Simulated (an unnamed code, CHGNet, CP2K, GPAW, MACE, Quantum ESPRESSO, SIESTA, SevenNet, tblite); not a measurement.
## BPO4 (I-4) (96 atoms) in SIESTA

Aim: run BPO4 (I-4) (96 atoms) in SIESTA and see how near its forces come to a plane-wave reference.

Method: the method is named at each step, in SIESTA 5.4.2.

The database entry behind the starting cell is an old determination (1934), so it need not match the best structure at ambient conditions.

### 1. Starting point

The cell holds 96 atoms: 16 B, 16 P and 64 O. Its edges and angles: a = 8.664 Å, b = 8.664 Å, c = 13.280 Å, α = 90.0°, β = 90.0°, γ = 90.0°. It derives from BPO4 (I-4), repeated 2×2×2. BPO4, space group I-4, structure from the Crystallography Open Database, 2 x 2 x 2 conventional cells; every coordinate displaced by a Gaussian of 0.01 Å. Then every atom was moved at random, 0.02 Å r.m.s. a Cartesian component.

The yardstick, on the same geometry:

| Property | Result |
| --- | --- |
| method | Kohn-Sham DFT, PBE, SSSP efficiency 1.3.0 pseudopotentials, plane waves (Quantum ESPRESSO 7.5); sssp-pbe-1.3.0-efficiency, cutoffs 60/480 Ry, Γ point |
| r.m.s. force component | 1.295 eV/Å |
| longest force | 7.436 eV/Å |
| pressure | 9.621 GPa |
| gap (highest filled to lowest empty level) | 7.168 eV |
| time | 2 min on 4 MPI ranks of Arm Neoverse V2, shared host |
| CPU time | 8 min |

### 2. PBE, DZP, shift 0.01 Ry, mesh 500 Ry

Method: Kohn-Sham DFT, PBE, PseudoDojo 0.4.1 norm-conserving pseudopotentials (converted to PSML), numerical atomic orbitals (DZP), diagonalisation.

The .psml files are PseudoDojo norm-conserving potentials that we converted to this format, checked against plane waves on the same files for H, C, O, Si, Ge and Ca alone.

Input file input.fdf:

```
SystemLabel cell
NumberOfAtoms 96
NumberOfSpecies 3
%block ChemicalSpeciesLabel
  1 5 B
  2 15 P
  3 8 O
%endblock ChemicalSpeciesLabel
LatticeConstant 1.0 Ang
%block LatticeVectors
  8.66400 0.00000 0.00000
  0.00000 8.66400 0.00000
  0.00000 0.00000 13.28000
%endblock LatticeVectors
PAO.BasisSize DZP
PAO.EnergyShift 0.01 Ry
XC.Functional GGA
XC.Authors PBE
MeshCutoff 500 Ry
%block kgrid_Monkhorst_Pack
  1 0 0 0.0
  0 1 0 0.0
  0 0 1 0.0
%endblock kgrid_Monkhorst_Pack
SolutionMethod diagon
OccupationFunction FD
ElectronicTemperature 580 K
SCF.Mixer.Method Pulay
SCF.Mixer.Weight 0.15
SCF.Mixer.History 8
SCF.Mix Hamiltonian
MaxSCFIterations 300
SCF.DM.Tolerance 1e-04
SCF.H.Tolerance 1.0e-3 eV
WriteForces T
Write.HirshfeldPop T
Write.VoronoiPop T
Write.DM F
Write.H F
XML.Write F
AtomicCoordinatesFormat Fractional
%block AtomicCoordinatesAndAtomicSpecies
  0.00222 0.24947 0.12595 1
  0.25004 0.99609 0.37240 1
  0.99872 0.00021 0.99842 2
  0.25491 0.24929 0.25203 2
  0.06384 0.12680 0.06492 3
  0.43018 0.37182 0.06632 3
  0.12705 0.42969 0.43247 3
  0.37393 0.06793 0.43820 3
  0.32277 0.37652 0.31603 3
  0.18287 0.11560 0.31324 3
  0.38113 0.18284 0.18733 3
  0.12057 0.32502 0.18105 3
  0.00034 0.24566 0.62376 1
  0.25122 0.00146 0.87364 1
  0.99908 0.99876 0.49937 2
  0.25531 0.25397 0.74906 2
  0.06662 0.12755 0.56213 3
  0.42831 0.36712 0.56681 3
  0.13046 0.43345 0.93149 3
  0.37031 0.07173 0.93573 3
  0.32334 0.38216 0.81126 3
  0.17929 0.11984 0.81453 3
  0.38263 0.18127 0.68625 3
  0.11511 0.31720 0.68393 3
  0.99915 0.74875 0.12678 1
  0.25233 0.49904 0.37507 1
  0.99732 0.50190 0.99947 2
  0.25027 0.74985 0.24886 2
  0.06624 0.62814 0.06474 3
  0.43272 0.87283 0.06264 3
  0.12544 0.93339 0.43779 3
  0.36718 0.56906 0.43199 3
  0.31871 0.88521 0.31606 3
  0.18404 0.62491 0.31673 3
  0.38019 0.68583 0.18676 3
  0.11812 0.82176 0.18463 3
  0.00055 0.75210 0.62460 1
  0.25232 0.50383 0.87581 1
  0.00099 0.49959 0.49987 2
  0.24839 0.74742 0.74908 2
  0.07025 0.63160 0.56433 3
  0.43068 0.87225 0.56646 3
  0.12574 0.93252 0.93406 3
  0.37138 0.56678 0.93216 3
  0.31958 0.87776 0.81620 3
  0.17657 0.61677 0.81562 3
  0.37912 0.67726 0.68686 3
  0.11940 0.81889 0.68580 3
  0.50202 0.25122 0.12578 1
  0.74782 0.99955 0.37521 1
  0.50192 0.99895 0.99935 2
  0.74560 0.25301 0.25317 2
  0.57057 0.12636 0.06672 3
  0.93113 0.37352 0.06732 3
  0.62940 0.43076 0.43525 3
  0.87118 0.07057 0.43422 3
[... 36 atom lines left out ...]
  0.81691 0.88275 0.81705 3
  0.67784 0.62358 0.81641 3
  0.88292 0.68015 0.68548 3
  0.61866 0.82122 0.68388 3
%endblock AtomicCoordinatesAndAtomicSpecies
```

The run is started by

```bash
$ OMP_NUM_THREADS=1 mpirun -np 4 siesta < input.fdf > output.txt
```

The log of the run:

```text
Version         : 5.4.2
reinit: System Name:
reinit: System Label: cell
initatom: Reading input for the pseudopotentials and atomic orbitals ----------
Species number:   1 Atomic number:    5 Label: B
Species number:   2 Atomic number:   15 Label: P
Species number:   3 Atomic number:    8 Label: O
Ground state valence configuration (from tables):   2s02  2p01  3d00  4f00
Ground state valence configuration (from tables):   3s02  3p03  3d00  4f00
Ground state valence configuration (from tables):   2s02  2p04  3d00  4f00
---- Processing specs for species: B
GGA--PBE XC_GGA_X_PBE--XC_GGA_C_PBE pb
---- Processing specs for species: P
GGA--PBE XC_GGA_X_PBE--XC_GGA_C_PBE pb
---- Processing specs for species: O
GGA--PBE XC_GGA_X_PBE--XC_GGA_C_PBE pb
B pseudopotential only contains V_ls up to l=1 -- lmxkb reset.
P pseudopotential only contains V_ls up to l=2 -- lmxkb reset.
O pseudopotential only contains V_ls up to l=2 -- lmxkb reset.
Using PAO.SplitTailNorm
%block ChemicalSpeciesLabel
    1    5 B                       # Species index, atomic number, species label
    2   15 P                       # Species index, atomic number, species label
    3    8 O                       # Species index, atomic number, species label
%endblock ChemicalSpeciesLabel
%block PAO.Basis                 # Define Basis set
B                     2                    # Species label, number of l-shells
 n=2   0   2                         # n, l, Nzeta
   5.254      3.670
   1.000      1.000
 n=2   1   2 P   1                   # n, l, Nzeta, Polarization, NzetaPol
   6.393      4.475
[...]
P                     2                    # Species label, number of l-shells
 n=3   0   2                         # n, l, Nzeta
[...]
n=3   1   2 P   1                   # n, l, Nzeta, Polarization, NzetaPol
[...]
O                     2                    # Species label, number of l-shells
 n=2   0   2                         # n, l, Nzeta
[...]
n=2   1   2 P   1                   # n, l, Nzeta, Polarization, NzetaPol
   4.300      2.782
   1.000      1.000
%endblock PAO.Basis
coor:   Atomic-coordinates input format  =     Fractional
siesta: System type = bulk
initatomlists: Number of atoms, orbitals, and projectors:     96  1248  1248
siesta: ******************** Simulation parameters ****************************
Total number of electrons:   512.000000
Total ionic charge:   512.000000
 Kpoints in:            1 . Kpoints trimmed:            1
siesta: k-grid: Number of k-points = 1
siesta: k-points from Monkhorst-Pack grid
siesta: k-cutoff (effective) =     4.332 Ang
siesta: k-point supercell and displacements
siesta: k-grid:     1     0     0      0.000
siesta: k-grid:     0     1     0      0.000
siesta: k-grid:     0     0     1      0.000
                     ====================================
                        Single-point calculation
                     ====================================
outcell: Unit cell vectors (Ang):
        8.664000    0.000000    0.000000
        0.000000    8.664000    0.000000
        0.000000    0.000000   13.280000
outcell: Cell vector modules (Ang)   :    8.664000    8.664000   13.280000
outcell: Cell angles (23,13,12) (deg):     90.0000     90.0000     90.0000
outcell: Cell volume (Ang**3)        :    996.8618
Gamma-point calculation with multiply-connected orbital pairs
Gamma-point calculation with multiply-connected orbital pairs
Folding of H and S implicitly performed
Folding of H and S implicitly performed
new_DM -- step:     1
Initializing Density Matrix...
Attempting to read DM from file... Failed...
DM filled with atomic data:
InitMesh: MESH = 120 x 120 x 180 = 2592000
InitMesh: Mesh cutoff (required, used) =   500.000   507.751 Ry
stepf: Fermi-Dirac step function
        iscf     Eharris(eV)        E_KS(eV)     FreeEng(eV)     dDmax    Ef(eV) dHmax(eV)
   scf:    1   -32808.638346   -33077.257239   -33077.257239  1.636232 -6.023201  5.263126
   scf:    2   -33134.303148   -33107.754948   -33107.754948  0.039482 -5.810986  3.266594
   scf:    3   -33138.074547   -33129.244580   -33129.244580  0.073772 -5.578800  0.371025
[...]
scf:    9   -33129.437881   -33129.437814   -33129.437814  0.000367 -5.676806  0.003324
   scf:   10   -33129.437831   -33129.437825   -33129.437825  0.000070 -5.676347  0.000353
SCF Convergence by DM+H criterion
max |DM_out - DM_in|         :     0.0000698064
max |H_out - H_in|      (eV) :     0.0003526667
SCF cycle converged after 10 iterations
Using DM_out to compute the final energy and forces
siesta: E_KS(eV) =           -33129.4378
siesta: E_KS - E_eggbox =    -33129.4378
siesta: Atomic forces (eV/Ang):
     1   -0.831876    0.235885   -0.266771
     2   -1.101776    1.410292    2.127671
     3   -1.465716   -0.482275    0.549040
[...]
95   -0.547803   -0.646386    0.645020
    96    1.842674    0.362340    1.621088
----------------------------------------
   Tot    0.015380   -0.007742   -0.001359
----------------------------------------
   Max    5.619485
   Res    1.327665    sqrt( Sum f_i^2 / 3N )
----------------------------------------
   Max    5.619485    constrained
Stress tensor Voigt[x,y,z,yz,xz,xy] (kbar):     -109.15     -103.48     -103.13      -18.24       -2.89        5.47
(Free)E + p*V (eV/cell)   -33063.9493
Target enthalpy (eV/cell)   -33129.4378
siesta: Program's energy decomposition (eV):
siesta: Ebs     =     -7786.423783
siesta: Eions   =     50249.960509
siesta: Ena     =      8371.876266
siesta: Ekin    =     21970.534906
siesta: Enl     =     -4343.806818
siesta: DEna    =       -51.444634
siesta: DUscf   =        31.204236
siesta: Ex      =     -8238.121920
siesta: Ec      =      -619.719351
siesta: Exc     =     -8857.841271
siesta: Eharris =    -33129.437831
siesta: Etot    =    -33129.437825
siesta: FreeEng =    -33129.437825
siesta: Final energy (eV):
siesta:  Band Struct. =   -7786.423783
siesta:       Kinetic =   21970.534906
siesta:       Hartree =   11174.308025
siesta:         Exch. =   -8238.121920
siesta:         Corr. =    -619.719351
siesta:   Exch.-corr. =   -8857.841271
siesta:  Ion-electron =  -42165.184233
siesta:       Ion-ion =  -15251.255252
siesta:         Total =  -33129.437825
siesta:         Fermi =      -5.676347
siesta: Stress tensor (static) (eV/Ang**3):
siesta:    -0.068128    0.003416   -0.001803
siesta:     0.003414   -0.064587   -0.011383
siesta:    -0.001803   -0.011384   -0.064369
siesta: Cell volume =        996.861819 Ang**3
siesta: Pressure (static):
siesta:                Solid            Molecule  Units
siesta:           0.00071551          0.00076302  Ry/Bohr**3
siesta:           0.06569471          0.07005768  eV/Ang**3
siesta:         105.25452275        112.24477719  kBar
    Orbital volume contribution        =          30.232253 eV
    (Free)E + p_basis*V_orbitals       =      -33099.205571 eV
    (Free)Eharris+ p_basis*V_orbitals  =      -33099.205577 eV
Hirshfeld Atomic Populations:
Atom #   charge [q] valence [e]  Species
     1     0.153949    2.846051  B
     2     0.184730    2.815270  B
     3     0.471121    4.528879  P
     4     0.482423    4.517577  P
     5    -0.159500    6.159500  O
     6    -0.151591    6.151591  O
     7    -0.166034    6.166034  O
[...]
13     0.163352    2.836648  B
[...]
15     0.462409    4.537591  P
[...]
--------------------
 Total     0.000005
Voronoi Atomic Populations:
Atom #   charge [q] valence [e]  Species
[...]
85     0.211596    2.788404  B
    86     0.212980    2.787020  B
    87     0.566475    4.433525  P
    88     0.571911    4.428089  P
[...]
95    -0.170669    6.170669  O
    96    -0.195411    6.195411  O
--------------------
 Total     0.000005
```

Hardware: 4 MPI ranks of Arm Neoverse V2, shared host.

Banners, paths, timers and routine set-up lines are dropped from the logs unmarked, and long logs keep their key lines alone; longer cuts are marked.

Numbers from this run, and their distance from the reference:

- r.m.s. force component: 1.328 eV/Å
- r.m.s. difference of force components: 172 meV/Å
- longest difference of force vectors: 407 meV/Å
- force difference over r.m.s. force: 13.28 %
- slope of forces against the reference's: 1.017
- correlation of force components: 0.9917
- gap (highest filled to lowest empty level): 7.917 eV
- gap difference: 0.7487 eV
- pressure: 10.53 GPa
- pressure difference: 0.9041 GPa

Length of the force difference by element (eV/Å):

| element | atoms | mean | most |
| --- | --- | --- | --- |
| B | 16 | 0.093 | 0.23 |
| O | 64 | 0.36 | 0.41 |
| P | 16 | 0.053 | 0.080 |

Levels nearest the highest filled one (eV from it): -0.33, -0.29, -0.28, -0.25, -0.24, -0.22, -0.17, -0.15, -0.11, -0.10, -0.06, 0.00, 7.92, 8.12, 8.19, 8.26, 8.34, 8.41, 8.42, 8.46, 8.52, 8.56, 8.68, 8.70.

The surroundings of P63, which bears the longest force, nearest first, numbered as they follow in the input and with coordinates relative to it.

| atom | x | y | z | distance (Å) | bonds | Hirshfeld charge (e) | Fx | Fy | Fz (eV/Å) |
| --- | --- | --- | --- | --- | --- | --- | --- | --- | --- |
| P63 | 0.00 | 0.00 | 0.00 | 0.00 | 4 | 0.47 | 5.62 | -2.30 | 4.18 |
| O8 | -1.05 | 0.56 | -0.79 | 1.43 | 2 | -0.14 | -5.06 | 2.53 | -3.45 |
| O42 | -0.56 | -1.13 | 0.91 | 1.56 | 2 | -0.17 | -1.01 | 0.44 | -1.00 |
| O65 | 0.66 | 1.08 | 0.93 | 1.57 | 2 | -0.17 | 0.29 | -1.04 | -1.47 |
| O79 | 1.16 | -0.61 | -0.86 | 1.57 | 2 | -0.17 | -1.45 | -1.07 | 1.56 |
| B2 | -2.12 | -0.06 | -1.66 | 2.70 | 4 | 0.18 | -1.10 | 1.41 | 2.13 |
| B61 | 0.05 | 2.12 | 1.70 | 2.72 | 4 | 0.15 | -0.20 | -0.21 | -0.91 |
| B50 | 2.19 | -0.03 | -1.63 | 2.73 | 4 | 0.15 | 1.04 | 0.24 | 0.73 |
| B85 | 0.03 | -2.17 | 1.70 | 2.76 | 4 | 0.16 | -0.19 | -0.41 | -0.10 |

Forces lie 13 % from the reference's.

The difference per atom is largest on O (0.36 eV/Å on average, against 0.093 on B).

### 3. PBE, SZ, shift 0.02 Ry, mesh 500 Ry, order-N, radius 5.5 Å, eta -2.31 eV

Method: Kohn-Sham DFT, PBE, PseudoDojo 0.4.1 norm-conserving pseudopotentials (converted to PSML), numerical atomic orbitals (SZ), order-N functional with localised wave functions.

Changes to input.fdf since step 2:

```diff
@@ -14,4 +14,4 @@
 %endblock LatticeVectors
-PAO.BasisSize DZP
-PAO.EnergyShift 0.01 Ry
+PAO.BasisSize SZ
+PAO.EnergyShift 0.02 Ry
 XC.Functional GGA
@@ -24,12 +24,15 @@
 %endblock kgrid_Monkhorst_Pack
-SolutionMethod diagon
-OccupationFunction FD
-ElectronicTemperature 580 K
+SolutionMethod ordern
+ON.Functional Kim
+ON.eta -2.31 eV
+ON.RcLWF 5.5 Ang
+ON.MaxNumIter 1000
+ON.Etol 1.0e-8
 SCF.Mixer.Method Pulay
-SCF.Mixer.Weight 0.15
+SCF.Mixer.Weight 0.2
 SCF.Mixer.History 8
 SCF.Mix Hamiltonian
-MaxSCFIterations 300
-SCF.DM.Tolerance 1e-04
-SCF.H.Tolerance 1.0e-3 eV
+MaxSCFIterations 80
+SCF.DM.Tolerance 1e-03
+SCF.H.Converge F
 WriteForces T
```

The log of the run:

```text
Version         : 5.4.2
reinit: System Name:
reinit: System Label: cell
initatom: Reading input for the pseudopotentials and atomic orbitals ----------
Species number:   1 Atomic number:    5 Label: B
Species number:   2 Atomic number:   15 Label: P
Species number:   3 Atomic number:    8 Label: O
Ground state valence configuration (from tables):   2s02  2p01  3d00  4f00
Ground state valence configuration (from tables):   3s02  3p03  3d00  4f00
Ground state valence configuration (from tables):   2s02  2p04  3d00  4f00
---- Processing specs for species: B
GGA--PBE XC_GGA_X_PBE--XC_GGA_C_PBE pb
---- Processing specs for species: P
GGA--PBE XC_GGA_X_PBE--XC_GGA_C_PBE pb
---- Processing specs for species: O
GGA--PBE XC_GGA_X_PBE--XC_GGA_C_PBE pb
[... lines left out ...]
siesta: FreeEng =    -32808.692041
[... lines left out ...]
cgwf: WARNING: E. increased; resetting CG
[... lines left out ...]
cgwf: WARNING: E. increased; resetting CG
[... lines left out ...]
SCF Convergence by DM criterion
[... lines left out ...]
SCF cycle converged after 9 iterations
[... lines left out ...]
   Max    9.858784
[... lines left out ...]
   Max    9.858784    constrained
Stress tensor Voigt[x,y,z,yz,xz,xy] (kbar):     -501.46     -492.16     -454.62      -26.97       -4.95        7.84
[... lines left out ...]
siesta: Exc     =     -8953.044841
siesta: Eharris =    -32871.117741
siesta: Etot    =    -32871.117702
siesta: FreeEng =    -32871.117702
siesta: Final energy (eV):
siesta:  Band Struct. =   -6970.580019
siesta:       Kinetic =   22640.744021
siesta:       Hartree =   11426.664888
siesta:         Exch. =   -8333.017411
siesta:         Corr. =    -620.027431
siesta:   Exch.-corr. =   -8953.044841
siesta:  Ion-electron =  -42404.868527
siesta:       Ion-ion =  -15580.613243
siesta:         Total =  -32871.117702
siesta: Stress tensor (static) (eV/Ang**3):
siesta:    -0.312985    0.004911   -0.003092
siesta:     0.004894   -0.307183   -0.016829
siesta:    -0.003091   -0.016830   -0.283751
siesta: Cell volume =        996.861819 Ang**3
siesta: Pressure (static):
siesta:                Solid            Molecule  Units
siesta:           0.00328164          0.00395501  Ry/Bohr**3
siesta:           0.30130614          0.36313247  eV/Ang**3
siesta:         482.74565468        581.80236371  kBar
    Orbital volume contribution        =          11.422840 eV
    (Free)E + p_basis*V_orbitals       =      -32859.694862 eV
    (Free)Eharris+ p_basis*V_orbitals  =      -32859.694902 eV
Hirshfeld Atomic Populations:
Atom #   charge [q] valence [e]  Species
     1     0.163329    2.836671  B
     2     0.183016    2.816984  B
     3     0.710297    4.289703  P
     4     0.712624    4.287376  P
     5    -0.220180    6.220180  O
     6    -0.210348    6.210348  O
     7    -0.228819    6.228819  O
[...]
13     0.170507    2.829493  B
[...]
15     0.715596    4.284404  P
[...]
--------------------
 Total    -0.000083
Voronoi Atomic Populations:
Atom #   charge [q] valence [e]  Species
[...]
85     0.278981    2.721019  B
    86     0.281317    2.718683  B
    87     0.777126    4.222874  P
    88     0.789726    4.210274  P
[...]
95    -0.245038    6.245038  O
    96    -0.264211    6.264211  O
--------------------
 Total    -0.000083
```

The job ended (4 MPI ranks).

Compared with the plane-wave run:

```yaml
r_m_s_force_component: 2.53 eV/Å
r_m_s_difference_of_force_components: 2088 meV/Å
longest_difference_of_force_vectors: 7005 meV/Å
force_difference_over_r_m_s_force: 161.2 %
slope_of_forces_against_the_reference_s: 1.109
correlation_of_force_components: 0.5678
energy_less_the_same_level_run_s: 0.1898 meV/atom
r_m_s_force_difference_from_the_same_level_run: 2.58 meV/Å
```

This is a coarse setting, run to see what it loses.

Against the first run (13 %), the force difference from the reference is 161 %.

The difference per atom is largest on O (4.3 eV/Å on average, against 1.00 on P).

(Continued in part 2 of 2.)

[Also dropped from logs without a mark: logging warnings of Python, and SIESTA's first energy breakdown and zero terms.]

[Logs are printed without paths, hosts, clocks, repeated set-up lines and the standing remarks that a program may print on its own settings, such as how far it seeks lower states.]

[Hosts, paths, dates, database ids (printed as entryN), source tags and the programs' standing remarks are cut or masked in the printed files.]
